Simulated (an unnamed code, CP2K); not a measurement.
# Fluorite-type ScH2, an end member of the NbH2–ScH2 series (96 atoms): one structure in several programs

Aim: run fluorite-type ScH2, an end member of the NbH2–ScH2 series (96 atoms) in several programs and set results side by side. A plane-wave run serves as the reference.

Program: the unnamed code. Level of theory: Kohn-Sham DFT, PBE, PAW, plane waves. Results are calculated unless marked as measured.

### 1. The starting structure

The cell holds 96 atoms: 32 Sc and 64 H. Its edges and angles: a = 9.566 Å, b = 9.566 Å, c = 9.566 Å, α = 90.0°, β = 90.0°, γ = 90.0°. It derives from NbH2 (fluorite-type), repeated 2×2×2. Fluorite-type NbH2, 2 x 2 x 2 conventional cells, 32 of 32 Nb sites given to Sc at random (x = 1.000), lattice by Vegard's rule (a = 4.783 Å); every coordinate displaced by a Gaussian of 0.02 Å. Then every atom was moved at random, 0.03 Å r.m.s. a Cartesian component (hydrogen 0.6 of that).

### 2. Plane-wave reference

The PAW files are the set soft_2.

File input.yaml:

```yaml
crystal:
  lattice:
    - [9.5664, 0.0, 0.0]
    - [0.0, 9.5664, 0.0]
    - [0.0, 0.0, 9.5664]
  atoms:
    - { symbol: Sc, position: [0.00169, 0.00208, 0.99225] }
    - { symbol: H, position: [0.1234, 0.1239, 0.1271] }
    - { symbol: H, position: [0.3741, 0.37593, 0.38081] }
    - { symbol: Sc, position: [0.00505, 0.24777, 0.24154] }
    [... 86 atom lines left out ...]
    - { symbol: Sc, position: [0.74968, 0.5027, 0.75851] }
    - { symbol: H, position: [0.87289, 0.62649, 0.8763] }
    - { symbol: H, position: [0.62511, 0.87278, 0.62193] }
    - { symbol: Sc, position: [0.7547, 0.75105, 0.50785] }
    - { symbol: H, position: [0.87382, 0.87835, 0.62517] }
    - { symbol: H, position: [0.62564, 0.62729, 0.87019] }
kpoints:
  mp_grid: { grid: [1, 1, 1] }
hamiltonian:
  xc: pbe
scf:
  occupations: { method: fermi_dirac, width: 0.05 }
output:
  forces: true
  eigenvalues: true
  populations: true
  stress: true
```

Command:

```sh
$ dft run input.yaml --threads 4 --pin off --max-ram 8192MiB --backend cpu --events-out ev --progress --plain --runs-dir out
```

The log of the run:

```text
[...]
Pseudopotentials: kind: paw
Pseudopotential: Sc, paw, valence charge 11, recommended cutoff 420 eV (normal), Sc.paw
Pseudopotential: H, paw, valence charge 1, recommended cutoff 420 eV (normal), H.paw
[... 5 lines on functional and potentials left out ...]
Crystal: 96 atoms, lattice volume = 875.479 Å³
Basis set: ecut = 420 eV, 17071 PW (Γ), exchange–correlation on 128×128×128 points (8 copies of the dense FFT grid, shifted against one another)
Bands: 304, of which v1, the nominal top of the filled ones, is band 208 counted from 1 (207 counted from 0)
Symmetry: 1 space group operations
Space group: P1 (ITA 1), of the structure as read, at distance tolerance 9.6e-5 Å
k-points: 1
[... 5 lines on functional and potentials left out ...]
Initial density: superposition of atomic densities (neutral atoms: chi_scale 0, normalization atom), corrected by the library's trained network
Initial wavefunctions: pseudopotential atomic-orbital guess
[...]
SCF iter   1: F=—  HF=-69421.910115 eV  |F-HF|=—  |Δ(HF+E_count)|=         —  Δρ=3.04e-3  dr2=8.97e-2  ethr=1.77e-3  ⟨swp⟩=4.0  Hψ=1092  notcnv=0
preconditioner: auto → Kerker (q_TF=auto, 2.410 Å⁻¹)  [metal: Δε(μ)=0.016 eV  Ē_g=6.283 eV  σ=0.050 eV  W_gap=0.08  n_scr=202 (ndim 8)  ℏωp=15.9 eV  f_vac=0.000  D(μ)=94.77/eV (n_scr^D=1308)]
[...]
SCF iter   6: F=—  HF=-69421.898856 eV  |F-HF|=—  |Δ(HF+E_count)|=   9.83e-7  Δρ=5.31e-6  dr2=3.02e-7  ethr=1.11e-9  ⟨swp⟩=2.0  Hψ=342  notcnv=0  defer=24
SCF iter   7: F=-69421.898856 eV  HF=-69421.898856 eV  |F-HF|=1.37e-8  |Δ(HF+E_count)|=   3.65e-8  Δρ=1.31e-6  dr2=2.65e-8  ethr=2.40e-11  ⟨swp⟩=9.0  Hψ=1104  notcnv=0
SCF 1 converged in 7 iterations: F = -69421.898856 eV  dr2 = 2.65e-8
[...]
SCF converged after 7 iterations
Free energy (F): -69421.898856 eV
Harris-Foulkes:  -69421.898856 eV  (|F-HF|=1.37e-8)
Internal energy: -69421.180850 eV  (E = F + TS)
E sigma→0 (E₀):  -69421.539853 eV
Entropy (-TS):   -0.718006 eV (-7.479 meV/atom)
Fermi energy:    9.420837 eV
--- Per-component energies (eV) ---
[...]
Σ components = -69421.898856   (vs F -69421.898856, Δ=0.00e0)
--- Forces (eV/Å), atoms counted from 1 ---
  atom   1  Sc    -0.40926573    -0.23974176     0.54358460
  atom   2  H      0.08590421    -0.09363191    -0.20900204
  atom   3  H      0.00965897    -0.01762226    -0.28916124
  atom   4  Sc    -0.40534975     0.17105904     0.71153506
[...]
atom  96  H     -0.05249233    -0.01696485     0.14077048
  max |Σ_I F_I| component: 2.93e-5 eV/Å
--- Stress (GPa, compression-positive) ---
        0.935333      -0.016486       0.018162
       -0.016486       0.914229      -0.154469
        0.018162      -0.154469       0.900233
  P = ⅓ Tr σ = 0.9166 GPa (9.166 kbar)
--- Band table (eV) ---
  k-point 0: bands = ["-40.3485", "-40.3429", "-40.3299", "-40.3220", [... 288 levels ...], "12.7142", "12.7209", "12.7227", "12.7250", "12.7258", "12.7304", "12.7319", "12.7334", "12.7353", "12.7386", "12.7489", "12.9730"]
--- Löwdin populations: 96 sites ---
  site symbol       q [e]
     0     Sc     10.3895
     1      H      1.2614
     2      H      1.2830
[...]
95      H      1.2659
  spilling = 0.005555 (of n_electrons = 416.000000)
```

Run time: 6.8 s. Hardware: 4 threads of Arm Neoverse V2, shared host; peak memory 1.2 GiB.

The column dr2 measures how far the density is from self-consistency, as an energy; F and HF (Harris–Foulkes) agree once it is small.

Read from the output:

| Quantity | Value |
| --- | --- |
| free energy | -69421.8989 eV |
| free energy per atom | -723.1448 eV/atom |
| SCF cycles | 7 |
| pressure | 0.9166 GPa |
| r.m.s. force component | 0.1946 eV/Å |
| longest force | 0.9932 eV/Å |
| Fermi energy | 9.421 eV |
| levels partly filled by over 2 per cent | 12 |
| spilling of the projection | 0.005555 |

Length of the force by element:

```csv
element,coordination,atoms,mean length of the force (eV/Å),spread,least,most
H,all,64,0.210,0.0748,0.0818,0.440
Sc,all,32,0.433,0.233,0.104,0.993
```

Löwdin charges by element (they lack the spilled electrons, 0.024 e an atom on average):

```csv
element,coordination,atoms,mean charge (e),spread,least,most
H,all,64,-0.273,0.0053,-0.284,-0.260
Sc,all,32,0.618,0.0084,0.595,0.638
```

The levels nearest the highest filled one (over half full), pooled over k-points and spins:

```csv
level less the highest filled one (eV),occupation
-0.0468,1.52
-0.037,1.45
-0.0243,1.34
-0.0176,1.28
-0.0099,1.21
0,1.11
0.0168,0.947
0.025,0.866
0.0659,0.504
0.0742,0.444
0.651,0
0.678,0
```

The run ends at a pressure of 0.92 GPa, with forces up to 0.99 eV/Å.

### 3. Local order

Density 2.85 g/cm³, 9.120 Å³ an atom.

g(r), total and by pair (bins of 0.2 Å):

```csv
r (Å),total,H-H,H-Sc,Sc-Sc
1.90,0.29,0.00,0.66,0.00
2.10,4.21,0.00,9.47,0.00
2.30,1.56,3.48,0.03,0.00
2.50,0.99,2.24,0.00,0.00
2.70,0.00,0.00,0.00,0.00
2.90,0.00,0.00,0.00,0.00
3.10,0.00,0.00,0.00,0.00
3.30,2.59,3.97,0.00,7.44
3.50,1.22,1.75,0.00,3.97
3.70,0.00,0.00,0.00,0.00
3.90,2.93,0.00,6.58,0.00
4.10,1.82,2.37,1.73,0.00
4.30,0.07,0.16,0.00,0.00
4.50,0.00,0.00,0.00,0.00
4.70,0.67,0.98,0.00,2.07
4.90,0.29,0.45,0.00,0.78
5.10,0.82,0.00,1.84,0.00
5.30,3.17,4.18,2.97,0.00
5.50,0.17,0.39,0.00,0.00
5.70,0.25,0.29,0.00,1.12
5.90,2.28,3.52,0.00,6.46
6.10,0.79,0.00,1.76,0.04
6.30,1.22,0.00,2.75,0.00
6.50,0.00,0.00,0.00,0.00
6.70,0.76,1.17,0.00,2.19
6.90,0.30,0.26,0.25,0.67
7.10,3.25,2.37,4.95,0.00
7.30,0.37,0.81,0.02,0.00
```

Bonds by pair of elements; cutoffs follow the first minimum of g(r), held within bounds set by covalent radii, and pairs that aren't listed don't count as bonded:

```csv
pair A-B,cutoff (Å),bonds,mean length (Å),spread (Å),shortest (Å),B about A,A about B
H-Sc,2.58,256,2.07,0.048,1.94,4,8
```

How many atoms have how many bonded neighbours:

```csv
element,mean,4,8
H,4,64,0
Sc,8,0,32
```

### 4. What was run beside it

The programs:
- CP2K 2026.2: Gaussian basis with GTH pseudopotentials and a plane-wave density; labels give functional, basis (MOLOPT sets; SR short-range, UZH the newer set with its own potentials), grid cutoff/relative cutoff and solver (OT: orbital transformation; TRS4, TC2, SIGN: linear-scaling purification with its sparsity filter), or its built-in tight binding.

All use the same cell and atoms; the electronic-structure runs use the same k-mesh, and an electronic temperature of 580 K (0.05 eV) where levels are smeared.

Differences are against the plane-wave reference, forces as r.m.s. over components; share is that over the reference's r.m.s. force, slope the least-squares factor from reference forces to these. Total energies of different programs have different zeros and aren't compared.

```csv
run,"Δ force, r.m.s. (meV/Å)",share (%),slope,Δ pressure (GPa),cores,CPU time,memory (GiB)
reference,-,-,-,-,4,25 s,1.2
"CP2K PBE, DZVP-MOLOPT-SR, 560/50 Ry, diagonalisation (coarse)",30.1,15.5,1.007,-1.09,4,-,-
"CP2K PBE, DZVP-MOLOPT-SR, 800/30 Ry, diagonalisation (coarse)",30.1,15.5,1.007,-1.09,4,-,-
"CP2K PBE, DZVP-MOLOPT-SR, 800/50 Ry, diagonalisation",30.1,15.5,1.007,-1.09,4,-,-
"CP2K PBE, SZV-MOLOPT-SR, 800/50 Ry, diagonalisation (coarse)",131,67.1,0.519,-8.60,2,-,-
```

Rows marked coarse were listed beforehand as settings not expected to be converged; some can still land near the reference.

CPU time is summed over cores on a shared host, where runs went side by side, so it is rough.

Runs without a result: CP2K GFN1-xTB, diagonalisation (not converged, the SCF not settling).

Mean charges by element (e), by run and scheme:

```csv
run,scheme,Sc,H
reference,Löwdin,+0.62,-0.27
"CP2K PBE, DZVP-MOLOPT-SR, 560/50 Ry, diagonalisation",Mulliken,-0.01,0.00
"CP2K PBE, DZVP-MOLOPT-SR, 560/50 Ry, diagonalisation",Hirshfeld,+0.27,-0.13
"CP2K PBE, DZVP-MOLOPT-SR, 800/50 Ry, diagonalisation",Mulliken,-0.01,0.00
"CP2K PBE, DZVP-MOLOPT-SR, 800/50 Ry, diagonalisation",Hirshfeld,+0.27,-0.13
```

The reference's Löwdin charges lack the electrons that the projection spills, 0.024 e an atom on average.

Within one program, basis, potentials and functional, energies share a zero. Each run against its twin at the usual cutoff or grid and solver:

```csv
run,twin,Δ energy (meV/atom),"Δ force, r.m.s. (meV/Å)"
"CP2K PBE, DZVP-MOLOPT-SR, 560/50 Ry, diagonalisation","DZVP-MOLOPT-SR, 800/50 Ry, diagonalisation",1.0e-4,0.395
"CP2K PBE, DZVP-MOLOPT-SR, 800/30 Ry, diagonalisation","DZVP-MOLOPT-SR, 800/50 Ry, diagonalisation",-0.0444,0.124
```

### 5. Outcome

```
reference r.m.s. force component                       : 0.195 eV/Å
nearest in forces                                      : a tie at 15 % of 3 runs: CP2K PBE, DZVP-MOLOPT-SR, 560/50 Ry, diagonalisation (coarse); CP2K PBE, DZVP-MOLOPT-SR, 800/30 Ry, diagonalisation (coarse); CP2K PBE, DZVP-MOLOPT-SR, 800/50 Ry, diagonalisation
farthest in forces                                     : CP2K PBE, SZV-MOLOPT-SR, 800/50 Ry, diagonalisation (coarse), 67 %
```

What this shows: The PBE run in local orbitals, coarse settings apart, differs by 15 % (CP2K PBE, DZVP-MOLOPT-SR, 800/50 Ry, diagonalisation); basis, grid and potentials can all enter. Runs with settings chosen to be coarse differ by 15 % (CP2K PBE, DZVP-MOLOPT-SR, 800/30 Ry, diagonalisation) to 67 % (CP2K PBE, SZV-MOLOPT-SR, 800/50 Ry, diagonalisation), their programs' other errors included. In pressure, CP2K PBE, SZV-MOLOPT-SR, 800/50 Ry, diagonalisation misses by -8.6 GPa, at the same functional. Charges hang on scheme and program or settings: among these rows the mean for Sc runs from -0.01 to +0.62 e. In the reference: 12 levels are partly filled, by over 2 % (at Γ alone): at this level the cell shows no clear gap. In the reference: mean Löwdin charges: H -0.27, Sc +0.62 e (they miss 0.56 % of the electrons, so they add up to more than the cell's charge). The electronic-structure runs sample only Γ, in a cell whose shortest periodic width is 10 Å, which is coarse for a cell with partly filled levels.

[Also dropped from logs without a mark: logging warnings of Python, and SIESTA's first energy breakdown and zero terms.]

[Logs are printed without paths, hosts, clocks, repeated set-up lines and the standing remarks that a program may print on its own settings, such as how far it seeks lower states.]

[Hosts, paths, dates, database ids (printed as entryN), source tags and the programs' standing remarks are cut or masked in the printed files.]
